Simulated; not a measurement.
# Charge state +2 of Sn_Li in LiF (Fm-3m), part 2 of 2

One charge state (+2) of a substitutional impurity in LiF (Fm-3m), run in a cell of 54 host atoms with 1 Li taken out and 1 Sn put in.

Plane-wave PAW DFT, PBEsol; relaxation and single points of a defect supercell at fixed charge in a uniform background.

So far: The starting structure; Relaxation, PBEsol.

**3. Single point on the relaxed structure**

Level of this step: plane-wave PAW DFT, PBEsol; single point of a charged defect supercell on the structure relaxed with PBEsol; PAW set soft_1.

The relaxed structure is kept and the sampling changed to a 2×2×2 shifted mesh. This run also reports how far each state near the gap is spread, and the spin density at the nuclei.

The sampling is now a 2×2×2 shifted mesh.

File qp2_M1.point/input.yaml:

```yaml
crystal:
  checkpoint: "../qp2_M1.relax.run"
  host: checkpoint
total_charge: 2
basis:
  ecutwfc: 420
  xc_grid: 2
hamiltonian:
  xc: pbesol
  pseudopotentials: { kind: paw, paw: { folder: soft_1 }, xc_functional: pbe }
kpoints:
  mp_grid: { grid: [2, 2, 2], shift: [0.5, 0.5, 0.5] }
magnetization:
  spin_polarized: true
  initial_magnetization: 1
  spin_locking: { lock_magnetization: hard }
scf:
  occupations: { method: fermi_dirac, width: 0.01 }
  max_iter: 80
output:
  forces: true
  eigenvalues: true
  charged_corrections:
    epsilon: 2.09
    static_epsilon: 9.46
    defect_position: [0.666667, 0.666667, 0.333333]
  eigenstates: { localisation: true }
  populations: true
  efg: {}
checkpoint:
  read: "../qp2_M1.relax.run"
  write: "../qp2_M1.point.run"
  compress: false
  write_wavefunctions: false
  write_every: 100000
```

Launch:

```console
dft run input.yaml --threads 4 --pin off --max-ram 7536MiB --backend cpu --events-out ev --progress --plain --runs-dir out
```

Numbers of over 12 decimals in the logs are rounded to 6 here.

The log of the run:

```text
[...]
crystal.checkpoint: the structure is that of <dir>, a `relax` run, at its step 5: its result, under pbesol at a charge of 2 e; 54 atoms read, 0 with a starting moment; crystal.structure_sha256 for this input is
Sn: output.efg is read without spin–orbit coupling, which moves field gradients at and beside such atoms by some per cent and up to a factor of two; PAW files take it under magnetization.noncollinear and magnetization.spin_orbit
[...]
Crystal: 54 atoms, lattice volume = 434.138 Å³
Basis set: ecut = 420 eV, 8441 PW (Γ), exchange–correlation on 120×120×120 points (8 copies of the dense FFT grid, shifted against one another)
Bands: 194, of which v1, the nominal top of the filled ones, is band 140 counted from 1 (139 counted from 0)
Symmetry: 1 space group operations
[...]
k-points: 4 of 8 (time reversal used)
[...]
Starting moments: Σ|m| = 1 μB on 54 of 54 sites; this step starts from the density that it was given
[...]
SCF iter   6: F=-32929.560998 eV  HF=-32929.560998 eV  |F-HF|=3.19e-8  |Δ(HF+E_count)|=   3.38e-8  Δρ=2.25e-6 (↑2.25e-6 ↓2.18e-6)  dr2=4.98e-8  dr2_m=4.29e-10  M=1.000 μB ∫|m|=1.056 μB  ethr=3.58e-11  ⟨swp⟩=3.0  Hψ=3560  notcnv=0
SCF 1 converged in 6 iterations: F = -32929.560998 eV  dr2 = 4.98e-8
[...]
SCF converged after 6 iterations
Stability checked in part: among states of this total moment the steps that led to this state did not find it unstable. No probe was made; neither looks for a lower state of another moment (fixed_total_moment; see scf.lower_state_search)
Magnetization: 1.0000 μB (140.0000 up, 139.0000 down)
Absolute magnetization: 1.0400 μB (∫|ρ↑−ρ↓|, with the PAW one-centre terms)
[...]
Per-site moments (μB) at R_I (Å): [(0.00131101, 0.796236), (0.00105913, 0.781860), (2.537917728972771e-5, 0.825226), [... 51 left out ...]
Free energy (F): -32929.560998 eV
[...]
Internal energy: -32929.560998 eV  (E = F + TS)
E sigma→0 (E₀):  -32929.560998 eV
Fermi energy:    5.515990 (↑ 7.630261, ↓ 3.728928) eV
[...]
--- Forces (eV/Å), atoms counted from 1 ---
  atom   1  Li     0.00325637     0.00298460     0.00518435
  atom   2  F     -0.00488826    -0.00562363     0.00117650
  [... 18 atoms left out ...]
  atom  21  Li    -0.00311937     0.00285635     0.00153012
  [... 6 atoms left out ...]
  atom  28  F      0.00668492     0.01815814    -0.03356692
  [... 3 atoms left out ...]
  atom  32  F      0.00481098    -0.03129513     0.02134448
  [... 1 atom left out ...]
  atom  34  F      0.03405356    -0.00525022    -0.00589528
  [... 2 atoms left out ...]
  atom  37  Li     0.00107003     0.00163531     0.00050838
  [... 1 atom left out ...]
  atom  39  Li    -0.00347681    -0.00303461    -0.00441173
  [... 4 atoms left out ...]
  atom  44  F     -0.03044762     0.00510901     0.01108112
  [... 1 atom left out ...]
  atom  46  F     -0.00606783     0.03408395    -0.01925148
  [... 3 atoms left out ...]
  atom  50  F     -0.00967833    -0.01859192     0.03163508
  atom  51  Sn     0.00019348    -0.00123446    -0.00250878
  [... 3 atoms left out ...]
  max |Σ_I F_I| component: 1.44e-6 eV/Å
--- PAW observables at the nuclei: V_zz in 10²¹ V/m², potentials from the cell's mean, atoms counted from 1 ---
  [... 40 lines on atoms farther from the defect left out ...]
  atom  21  Li V_zz =    +0.122926   η = 0.1912   by run symmetry: allowed
            electrostatic potential = -167.631840 V   contact ρ = 93.014299 e/Å³   contact ρ_s (e/Å³): all electrons +0.002502, valence +0.002463
  [... 12 lines on atoms farther from the defect left out ...]
  atom  28  F  V_zz =    +6.261566   η = 0.0013   by run symmetry: allowed
[...]
atom  32  F  V_zz =    +6.255370   η = 0.0019   by run symmetry: allowed
[...]
atom  34  F  V_zz =    +6.262467   η = 0.0036   by run symmetry: allowed
[...]
atom  37  Li V_zz =    +0.124409   η = 0.2171   by run symmetry: allowed
[...]
atom  39  Li V_zz =    +0.121952   η = 0.1650   by run symmetry: allowed
[...]
atom  44  F  V_zz =    +6.256285   η = 0.0040   by run symmetry: allowed
[...]
atom  46  F  V_zz =    +6.260931   η = 0.0015   by run symmetry: allowed
[...]
atom  50  F  V_zz =    +6.255552   η = 0.0013   by run symmetry: allowed
[...]
atom  51  Sn V_zz =    -0.204201   η = 0.6790   by run symmetry: allowed
[...]
--- Charged-cell corrections in eV (Makov–Payne, q = +2.000 e, ε = 2.090 of the electrons, 9.460 with the ions) ---
[...]
E_corr1          = +5.256127  (monopole, q²α_M/2εL)
  F Makov-Payne    = n/a  (the rows are of the electrons' constant alone; dft place-levels tells what screens the charge)
[...]
--- Band table (eV; the first three rows and the last of 8) ---
[...]
[... further k-points left out ...]
--- Löwdin populations: 54 sites ---
  site symbol       q [e]    m [muB]
     0     Li      2.2129     0.0014
     1      F      7.7153     0.0014
  [... 18 atoms left out ...]
    20     Li      2.2166     0.0046
  [... 6 atoms left out ...]
    27      F      7.5649     0.0693
  [... 3 atoms left out ...]
    31      F      7.5649     0.0697
  [... 1 atom left out ...]
    33      F      7.5649     0.0694
  [... 2 atoms left out ...]
    36     Li      2.2166     0.0047
  [... 1 atom left out ...]
    38     Li      2.2167     0.0046
  [... 4 atoms left out ...]
    43      F      7.5648     0.0699
  [... 1 atom left out ...]
    45      F      7.5648     0.0696
  [... 3 atoms left out ...]
    49      F      7.5648     0.0700
    50     Sn     12.5150     0.4843
  [... 3 atoms left out ...]
  spilling = 0.005509 (of n_electrons = 279.000000)
```

Wall time 56 s (4 threads of Arm Neoverse V1, shared host); peak memory 2 GiB.

In the SCF lines HF is the Harris–Foulkes energy and dr2 the Hartree energy of the density residual, in eV; the loop may stop once dr2 is under the threshold and the program's other checks hold. Hψ counts applications of the Hamiltonian.

Under PBEsol at a 2×2×2 shifted mesh the largest force component on this structure is 0.03 eV/Å.

From eigenstates.tsv, first k-point; energies on the run's zero. The participation number counts the atoms that a state is spread over, of 54; bands count from 0.

```
spin  band  energy (eV)  occupation  participation  largest share on  share
down   133        1.602        1.00           15.2               F16   0.12
down   134        1.627        1.00           18.8               F30   0.07
down   135        1.686        1.00           16.2               F12   0.11
down   136        1.686        1.00           16.1                F2   0.09
down   137        1.745        1.00           20.2               F52   0.07
down   138        1.746        1.00           19.8               F52   0.08
down   139        5.701        0.00            5.8              Sn51   0.35
down   140       10.254        0.00           10.6              Sn51   0.25
down   141       10.349        0.00            9.0              Sn51   0.27
down   142       10.373        0.00            9.1              Sn51   0.27
down   143       11.683        0.00           52.1                F6   0.03
  up   134        1.624        1.00           18.7               F30   0.07
  up   135        1.683        1.00           16.1               F12   0.11
  up   136        1.684        1.00           16.1                F2   0.10
  up   137        1.741        1.00           19.8               F52   0.07
  up   138        1.742        1.00           19.4               F52   0.08
  up   139        5.250        1.00            5.8              Sn51   0.35
  up   140        9.945        0.00            9.2              Sn51   0.27
  up   141       10.012        0.00            8.1              Sn51   0.29
  up   142       10.038        0.00            8.2              Sn51   0.29
  up   143       11.656        0.00           52.2                F6   0.03
  up   144       12.372        0.00           37.8               F26   0.04
```

Under PBEsol at the first k-point of a 2×2×2 shifted mesh, the highest filled state is spin up, spread over 6 of 54 atoms, and the lowest empty one, 0.45 eV above it, is spin down, spread over 6 of 54 atoms.

Löwdin populations of the atoms near the centre, and their excess over far atoms of the same element, which can also hold differences between inequivalent host sites (the log counts sites from 0):

| atom | distance from the centre (Å) | electrons | excess |
| --- | --- | --- | --- |
| Sn51 | 0.01 | 12.515 | - |
| F34 | 2.10 | 7.565 | -0.151 |
| F32 | 2.10 | 7.565 | -0.151 |
| F28 | 2.11 | 7.565 | -0.151 |
| F50 | 2.11 | 7.565 | -0.151 |
| F46 | 2.12 | 7.565 | -0.151 |
| F44 | 2.12 | 7.565 | -0.151 |
| Li21 | 2.99 | 2.217 | 0.003 |

The largest moments in the atoms' spheres: Sn51 0.18, F50 0.08, F44 0.08, F32 0.08, F46 0.08, F34 0.08 μB.

Isotropic hyperfine couplings from the contact spin densities (Fermi contact term with core polarisation, no dipolar part), the largest:

```
atom  isotope  distance from the centre (Å)  contact spin density (e/Å³)   A (MHz)
Sn51    119Sn                          0.01                          113  -28060.8
 F50      19F                          2.11                         1.05     651.6
 F44      19F                          2.12                         1.04     650.7
 F32      19F                          2.10                         1.04     648.7
 F46      19F                          2.12                         1.04     648.2
 F34      19F                          2.10                         1.04     646.2
 F28      19F                          2.11                         1.04     645.3
 F54      19F                          3.43                       0.0180      11.2
 F20      19F                          3.42                       0.0177      11.1
  F8      19F                          3.44                       0.0177      11.0
```

From the caveats of place-levels on the PBEsol run of this state at a 2×2×2 shifted mesh, each cut to its opening words:

- charge +2 (1 μB): it parts from the run at its places by a charge that spreads by about 1.4 Å along one vector (1.2 Å or more is wide), by its potential at epsilon 2.09, taken [...]
- charge +2 (1 μB): its alignment with the host at atomic sites is doubtful: the cell is too small to show whether the defect's potential has decayed: take a larger one

**4. What came out**

| Property | Result |
| --- | --- |
| charge | +2 |
| total moment | 1.00 μB, locked in the input |
| energy gained in the first finished relaxation of this state as set up | 2.39 eV, from the randomly displaced start |
| largest displacement from the ideal sites | 0.17 Å |
| neighbours of Sn51 | F 2.11, F 2.11, F 2.11, F 2.11, F 2.11, F 2.11 Å |
| correction by place-levels, image charge and alignment (PBEsol) | 2.62 eV |
| move of Sn51 off its site | 0.00 Å |
| highest filled state at the first k-point | spin up, spread over 6 of 54 atoms |
| lowest empty state at the first k-point | 0.45 eV above it, spin down, spread over 6 of 54 atoms |
| largest moment in an atom's sphere | 0.18 μB on Sn51 |
| largest contact hyperfine coupling | -28061 MHz (119Sn, Sn51) |

What this shows: At charge +2 the cell relaxes by 2.39 eV from its start (a figure that depends in part on that start) in its first finished relaxation; after the last one (PBEsol) atoms stand up to 0.17 Å from the ideal sites; at the first k-point the highest filled state is spread over 6 of 54 atoms and the lowest empty one lies 0.45 eV above it. place-levels (PBEsol) holds charge +2 at 1 μB, and puts (+2/+1) at 2.63 eV above the valence top, with a gap of 9.06 eV. The energy fell by 2.386 eV from the randomly displaced start; against the sites as typed, Li15 ends farthest off, by 0.17 Å, once the mean shift is taken out. Against a neutral run at the same places, place-levels reads the difference in charge as wide (1.42 Å where it is widest against the cell, wide from 1.20 Å); the carrier so read can be that of either run. What this leaves open: the images are only 8.5 Å apart; PBEsol makes the gap too small and tends to spread out bound carriers; spin–orbit coupling, which can matter with heavy atoms, is left out.

[Logs are printed without paths, hosts, clocks, repeated set-up lines and the standing remarks that a program may print on its own settings, such as how far it seeks lower states.]

[Hosts, paths, dates, database ids (printed as entryN), source tags and the programs' standing remarks are cut or masked in the printed files.]

[A defect's name tells the site on which it was built; relaxed atoms can leave that site.]

[For some hosts the program warned that the k-mesh of the response run may be too coarse for force constants and the static dielectric constant; such warnings are not shown here.]
